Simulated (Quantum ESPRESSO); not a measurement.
# Cu3N: valence-band photoemission, part 14 of 20

What would valence photoemission of Cu3N look like, and what sets its shape?

Quantum ESPRESSO 7.5; DFT, PBEsol, plane waves, ultrasoft GBRV pseudopotentials, scalar-relativistic (the session's first sound run).

So far. Step 10 (With LDA: self-consistent run): The run ends at a pressure of -7.97 GPa. Step 14 (A coarser DOS mesh: self-consistent run): The run ends at a pressure of -4.01 GPa.

The database entry behind the starting cell differs from later determinations by our own check (0.1 to 0.3 % short, probably kX units), so it need not match the best structure at ambient conditions.

**15. A coarser DOS mesh: levels for the DOS**

The levels for the density of states are solved on the fixed potential, without another SCF cycle.

Contents of nscf.in:

```
&control
  calculation = 'nscf'
  prefix = 'pes'
  outdir = './tmp'
  pseudo_dir = './pp'
  verbosity = 'high'
/
&system
  ibrav = 0
  nat = 4
  ntyp = 3
  ecutwfc = 40.0
  ecutrho = 200.0
  occupations = 'smearing'
  nbnd = 44
  smearing = 'fd'
  degauss = 0.00147
  nspin = 2
  starting_magnetization(1) = 0.032
  starting_magnetization(2) = -0.032
/
&electrons
  conv_thr = 2.4e-08
  mixing_beta = 0.3
  electron_maxstep = 120
  diago_full_acc = .true.
/
ATOMIC_SPECIES
Cu 63.5460 cu_pbesol_v1.2.uspp.F.UPF
Cu1 63.5460 cu_pbesol_v1.2.uspp.F.UPF
N 14.0070 n_pbesol_v1.2.uspp.F.UPF
CELL_PARAMETERS angstrom
 3.807000000 0.000000000 0.000000000
 0.000000000 3.807000000 0.000000000
 0.000000000 0.000000000 3.807000000
ATOMIC_POSITIONS crystal
Cu 0.000000000 0.000000000 0.500000000
Cu1 0.000000000 0.500000000 0.000000000
Cu 0.500000000 0.000000000 0.000000000
N 0.000000000 0.000000000 0.000000000
K_POINTS automatic
4 4 4 0 0 0
```

On the command line:

```console
$ OMP_NUM_THREADS=1 mpirun -n 4 pw.x -nk 4 -in nscf.in > nscf.out
```

The program printed:

```text
[banner, memory and clock lines left out]
Program PWSCF v.7.5 starts

          URL

     Atomic positions and unit cell read from directory:
     ./tmp/pes.save/

     Message from routine setup:
     using ibrav=0 with symmetry is DISCOURAGED, use correct ibrav instead

     G-vector sticks info

     bravais-lattice index     =            0
     lattice parameter (alat)  =       7.1942  a.u.
     unit-cell volume          =     372.3447 (a.u.)^3
     number of atoms/cell      =            4
     number of atomic types    =            3
     number of electrons       =        62.00
     number of Kohn-Sham states=           44
     kinetic-energy cutoff     =      40.0000  Ry
     charge density cutoff     =     200.0000  Ry
     Exchange-correlation= SLA  PW   PSX  PSC
                           (   1   4  10   8   0   0   0)

     celldm(1)=   7.194187  celldm(2)=   0.000000  celldm(3)=   0.000000
     celldm(4)=   0.000000  celldm(5)=   0.000000  celldm(6)=   0.000000

     crystal axes: (cart. coord. in units of alat)
               a(1) = (   1.000000   0.000000   0.000000 )
               a(2) = (   0.000000   1.000000   0.000000 )
               a(3) = (   0.000000   0.000000   1.000000 )

     reciprocal axes: (cart. coord. in units 2 pi/alat)
               b(1) = (  1.000000  0.000000  0.000000 )
               b(2) = (  0.000000  1.000000  0.000000 )
               b(3) = (  0.000000  0.000000  1.000000 )

     PseudoPot. # 1 for Cu read from file:
     ./pp/cu_pbesol_v1.2.uspp.F.UPF
     Pseudo is Ultrasoft + core correction, Zval = 19.0
     Generated by new atomic code, or converted to UPF format
     Using radial grid of  867 points,  6 beta functions with:
                l(1) =   0
                l(2) =   0
                l(3) =   1
                l(4) =   1
                l(5) =   2
                l(6) =   2
     Q(r) pseudized with  8 coefficients,  rinner =    1.150   1.150   1.150
                                                       1.150   1.150

     PseudoPot. # 2 for Cu read from file:
     ./pp/cu_pbesol_v1.2.uspp.F.UPF
     Pseudo is Ultrasoft + core correction, Zval = 19.0
     Generated by new atomic code, or converted to UPF format
     Using radial grid of  867 points,  6 beta functions with:
                l(1) =   0
                l(2) =   0
                l(3) =   1
                l(4) =   1
                l(5) =   2
                l(6) =   2
     Q(r) pseudized with  8 coefficients,  rinner =    1.150   1.150   1.150
                                                       1.150   1.150

     PseudoPot. # 3 for N  read from file:
     ./pp/n_pbesol_v1.2.uspp.F.UPF
     Pseudo is Ultrasoft + core correction, Zval =  5.0
     Generated by new atomic code, or converted to UPF format
     Using radial grid of  729 points,  4 beta functions with:
                l(1) =   0
                l(2) =   0
                l(3) =   1
                l(4) =   1
     Q(r) pseudized with  8 coefficients,  rinner =    0.900   0.900   0.900

     atomic species   valence    mass     pseudopotential
     Cu               19.00    63.54600     Cu( 1.00)
     Cu1              19.00    63.54600     Cu( 1.00)
     N                 5.00    14.00700     N ( 1.00)

     Starting magnetic structure
     atomic species   magnetization
     Cu              0.032
     Cu1            -0.032
     N               0.000

     16 Sym. Ops., with inversion, found

                                    s                        frac. trans.

      isym =  1     identity

 cryst.   s( 1) = (     1          0          0      )
                  (     0          1          0      )
                  (     0          0          1      )

 cart.    s( 1) = (  1.0000000  0.0000000  0.0000000 )
                  (  0.0000000  1.0000000  0.0000000 )
                  (  0.0000000  0.0000000  1.0000000 )

      isym =  2     180 deg rotation - cart. axis [0,0,1]

 cryst.   s( 2) = (    -1          0          0      )
                  (     0         -1          0      )
                  (     0          0          1      )

 cart.    s( 2) = ( -1.0000000  0.0000000  0.0000000 )
                  (  0.0000000 -1.0000000  0.0000000 )
                  (  0.0000000  0.0000000  1.0000000 )

      isym =  3     180 deg rotation - cart. axis [0,1,0]

 cryst.   s( 3) = (    -1          0          0      )
                  (     0          1          0      )
                  (     0          0         -1      )

 cart.    s( 3) = ( -1.0000000  0.0000000  0.0000000 )
                  (  0.0000000  1.0000000  0.0000000 )
                  (  0.0000000  0.0000000 -1.0000000 )

      isym =  4     180 deg rotation - cart. axis [1,0,0]

 cryst.   s( 4) = (     1          0          0      )
                  (     0         -1          0      )
                  (     0          0         -1      )

 cart.    s( 4) = (  1.0000000  0.0000000  0.0000000 )
                  (  0.0000000 -1.0000000  0.0000000 )
                  (  0.0000000  0.0000000 -1.0000000 )

      isym =  5     180 deg rotation - cart. axis [1,0,1]

 cryst.   s( 5) = (     0          0          1      )
[...]
cart.    s( 5) = (  0.0000000  0.0000000  1.0000000 )
[...]
isym =  6     180 deg rotation - cart. axis [-1,0,1]

 cryst.   s( 6) = (     0          0         -1      )
[...]
cart.    s( 6) = (  0.0000000  0.0000000 -1.0000000 )
[...]
isym =  7      90 deg rotation - cart. axis [0,1,0]

 cryst.   s( 7) = (     0          0         -1      )
[...]
cart.    s( 7) = (  0.0000000  0.0000000  1.0000000 )
[...]
isym =  8      90 deg rotation - cart. axis [0,-1,0]

 cryst.   s( 8) = (     0          0          1      )
[...]
cart.    s( 8) = (  0.0000000  0.0000000 -1.0000000 )
[...]
isym =  9     inversion

 cryst.   s( 9) = (    -1          0          0      )
[...]
cart.    s( 9) = ( -1.0000000  0.0000000  0.0000000 )
[...]
isym = 10     inv. 180 deg rotation - cart. axis [0,0,1]

 cryst.   s(10) = (     1          0          0      )
[...]
cart.    s(10) = (  1.0000000  0.0000000  0.0000000 )
[...]
isym = 11     inv. 180 deg rotation - cart. axis [0,1,0]

 cryst.   s(11) = (     1          0          0      )
[...]
cart.    s(11) = (  1.0000000  0.0000000  0.0000000 )
[...]
isym = 12     inv. 180 deg rotation - cart. axis [1,0,0]

[...]
-101.5871-101.5821-101.5810 -59.3298 -59.3294 -59.3293 -59.0524 -59.0514
   -59.0512 -59.0488 -59.0485 -59.0479  -6.0321   4.0888   5.3300   5.3300
     5.9329   6.7943   7.1537   7.1539   7.1939   7.4300   8.1121   8.2530
     8.3163   8.3166   8.4523   8.7434   8.8364   9.0040   9.0041  12.2041
    14.3675  16.2929  17.4694  17.4694  19.4622  20.3748  21.0575  21.0575
    24.7386  26.5238  27.4180  27.9642

     occupation numbers
     1.0000   1.0000   1.0000   1.0000   1.0000   1.0000   1.0000   1.0000
     1.0000   1.0000   1.0000   1.0000   1.0000   1.0000   1.0000   1.0000
     1.0000   1.0000   1.0000   1.0000   1.0000   1.0000   1.0000   1.0000
[...]
0.0000   0.0000   0.0000   0.0000

          k = 0.0000 0.0000-0.5000 (  1622 PWs)   bands (ev):

  -101.5857-101.5836-101.5810 -59.3294 -59.3289 -59.3287 -59.0533 -59.0507
[...]
24.2320  27.2542  28.3782  28.3782

     occupation numbers
[...]
0.0000   0.0000   0.0000   0.0000

          k = 0.0000 0.2500 0.2500 (  1582 PWs)   bands (ev):

  -101.5864-101.5822-101.5816 -59.3388 -59.3293 -59.3192 -59.0590 -59.0510
[...]
24.1260  25.3837  26.6446  27.5860

     occupation numbers
[...]
0.0000   0.0000   0.0000   0.0000

          k = 0.0000 0.2500-0.5000 (  1594 PWs)   bands (ev):

  -101.5850-101.5836-101.5817 -59.3425 -59.3289 -59.3147 -59.0626 -59.0508
[...]
24.6391  25.5039  26.1458  26.9565

     occupation numbers
[...]
0.0000   0.0000   0.0000   0.0000

          k = 0.0000-0.5000-0.5000 (  1596 PWs)   bands (ev):

  -101.5836-101.5836-101.5831 -59.3481 -59.3285 -59.3088 -59.0674 -59.0509
[...]
23.2914  24.5589  26.8468  26.9572

     occupation numbers
[...]
0.0000   0.0000   0.0000   0.0000

          k = 0.2500 0.2500 0.2500 (  1589 PWs)   bands (ev):

  -101.5857-101.5824-101.5821 -59.3485 -59.3192 -59.3189 -59.0599 -59.0584
[...]
25.2907  25.5540  27.8416  27.8725

     occupation numbers
[...]
0.0000   0.0000   0.0000   0.0000

          k = 0.2500 0.2500-0.5000 (  1582 PWs)   bands (ev):

  -101.5845-101.5836-101.5821 -59.3538 -59.3188 -59.3133 -59.0632 -59.0619
[...]
24.3933  26.1978  26.8391  28.8761

     occupation numbers
[...]
0.0000   0.0000   0.0000   0.0000

          k = 0.2500-0.5000-0.5000 (  1596 PWs)   bands (ev):

  -101.5836-101.5836-101.5831 -59.3603 -59.3164 -59.3088 -59.0674 -59.0626
[...]
occupation numbers
[...]
k =-0.5000-0.5000-0.5000 (  1568 PWs)   bands (ev):

  -101.5836-101.5836-101.5831 -59.3678 -59.3090 -59.3087 -59.0676 -59.0673
[...]
occupation numbers
[...]
k = 0.0000 0.2500 0.0000 (  1582 PWs)   bands (ev):

  -101.5872-101.5818-101.5813 -59.3298 -59.3298 -59.3290 -59.0526 -59.0511
[...]
occupation numbers
[...]
k = 0.0000-0.5000 0.0000 (  1622 PWs)   bands (ev):

  -101.5859-101.5831-101.5812 -59.3294 -59.3294 -59.3283 -59.0535 -59.0502
[...]
occupation numbers
[...]
k = 0.2500 0.0000 0.2500 (  1582 PWs)   bands (ev):

  -101.5864-101.5824-101.5815 -59.3390 -59.3289 -59.3194 -59.0592 -59.0512
[...]
occupation numbers
[...]
k = 0.2500-0.5000 0.0000 (  1594 PWs)   bands (ev):

  -101.5852-101.5831-101.5819 -59.3425 -59.3289 -59.3147 -59.0626 -59.0508
[...]
occupation numbers
[...]
k =-0.5000 0.0000 0.2500 (  1594 PWs)   bands (ev):

  -101.5850-101.5836-101.5817 -59.3427 -59.3285 -59.3150 -59.0628 -59.0506
[...]
occupation numbers
[...]
k =-0.5000 0.0000-0.5000 (  1596 PWs)   bands (ev):

  -101.5836-101.5836-101.5831 -59.3483 -59.3281 -59.3090 -59.0676 -59.0506
[...]
occupation numbers
[...]
k = 0.2500-0.5000 0.2500 (  1582 PWs)   bands (ev):

[...]
k =-0.5000 0.2500-0.5000 (  1596 PWs)   bands (ev):

[...]
------ SPIN DOWN ----------

          k = 0.0000 0.0000 0.0000 (  1575 PWs)   bands (ev):

[...]
k = 0.0000 0.0000 0.2500 (  1582 PWs)   bands (ev):

[...]
k = 0.0000 0.0000-0.5000 (  1622 PWs)   bands (ev):

[...]
k = 0.0000 0.2500 0.2500 (  1582 PWs)   bands (ev):

[...]
k = 0.0000 0.2500-0.5000 (  1594 PWs)   bands (ev):

[...]
k = 0.0000-0.5000-0.5000 (  1596 PWs)   bands (ev):

[...]
k = 0.2500 0.2500 0.2500 (  1589 PWs)   bands (ev):

[...]
k = 0.2500 0.2500-0.5000 (  1582 PWs)   bands (ev):

[...]
k = 0.2500-0.5000-0.5000 (  1596 PWs)   bands (ev):

[...]
k =-0.5000-0.5000-0.5000 (  1568 PWs)   bands (ev):

[...]
k = 0.0000 0.2500 0.0000 (  1582 PWs)   bands (ev):

  -101.5872-101.5818-101.5813 -59.3297 -59.3297 -59.3290 -59.0526 -59.0511
[...]
occupation numbers
[...]
k = 0.0000-0.5000 0.0000 (  1622 PWs)   bands (ev):

  -101.5859-101.5831-101.5812 -59.3293 -59.3293 -59.3283 -59.0535 -59.0502
[...]
occupation numbers
[...]
k = 0.2500 0.0000 0.2500 (  1582 PWs)   bands (ev):

  -101.5863-101.5824-101.5815 -59.3390 -59.3289 -59.3194 -59.0592 -59.0511
[...]
occupation numbers
[...]
k = 0.2500-0.5000 0.0000 (  1594 PWs)   bands (ev):

  -101.5852-101.5831-101.5819 -59.3425 -59.3289 -59.3147 -59.0626 -59.0508
[...]
occupation numbers
[...]
k =-0.5000 0.0000 0.2500 (  1594 PWs)   bands (ev):

  -101.5850-101.5836-101.5817 -59.3427 -59.3285 -59.3150 -59.0628 -59.0506
[...]
24.6390  25.5039  26.1458  26.9565

     occupation numbers
[...]
0.0000   0.0000   0.0000   0.0000

          k =-0.5000 0.0000-0.5000 (  1596 PWs)   bands (ev):

  -101.5836-101.5836-101.5831 -59.3483 -59.3281 -59.3090 -59.0676 -59.0506
[...]
23.2913  24.5589  26.8468  26.9571

     occupation numbers
[...]
0.0000   0.0000   0.0000   0.0000

          k = 0.2500-0.5000 0.2500 (  1582 PWs)   bands (ev):

  -101.5847-101.5831-101.5824 -59.3537 -59.3190 -59.3131 -59.0631 -59.0617
[...]
24.3933  26.1978  26.8391  28.8761

     occupation numbers
[...]
0.0000   0.0000   0.0000   0.0000

          k =-0.5000 0.2500-0.5000 (  1596 PWs)   bands (ev):

  -101.5836-101.5836-101.5831 -59.3603 -59.3162 -59.3090 -59.0676 -59.0624
[...]
7.1944   7.5496   7.5496   7.6526   7.6526   7.8235   7.8677   8.2545
     8.2635   8.2635   8.5212   8.6276   9.7498   9.7498  10.3876  11.0287
    13.6935  13.6935  16.0909  18.3357  18.6368  18.6368  23.1783  26.3690
    26.3690  27.1857  27.3352  27.6287

     occupation numbers
     1.0000   1.0000   1.0000   1.0000   1.0000   1.0000   1.0000   1.0000
     1.0000   1.0000   1.0000   1.0000   1.0000   1.0000   1.0000   1.0000
     1.0000   1.0000   1.0000   1.0000   1.0000   1.0000   1.0000   1.0000
     1.0000   1.0000   1.0000   1.0000   1.0000   1.0000   1.0000   0.0000
     0.0000   0.0000   0.0000   0.0000   0.0000   0.0000   0.0000   0.0000
     0.0000   0.0000   0.0000   0.0000

     the Fermi energy is    10.7325 ev
     (compare with:    10.7329 eV, computed in scf)

     XML data file, pseudopotentials, collected wavefunctions

                                        0.00s GPU  (     353 calls)
```

Wall time 6.6 s (4 MPI ranks of Intel Xeon Platinum 8488C (Sapphire Rapids), shared host); 26 s of CPU time.

(Part 14 of 20 ends here.)

[Logs are printed without paths, hosts, clocks, repeated set-up lines and the standing remarks that a program may print on its own settings, such as how far it seeks lower states.]

[Hosts, paths, dates, database ids (printed as entryN), source tags and the programs' standing remarks are cut or masked in the printed files.]

[Maps of the electrostatic potential energy from the unnamed code leave out the sawtooth potential of an applied field or a dipole correction, so their vacuum need not be flat; work functions include it.]

[Peak lists hold at most the 14 tallest peaks of each spectrum; further lines can be left out.]
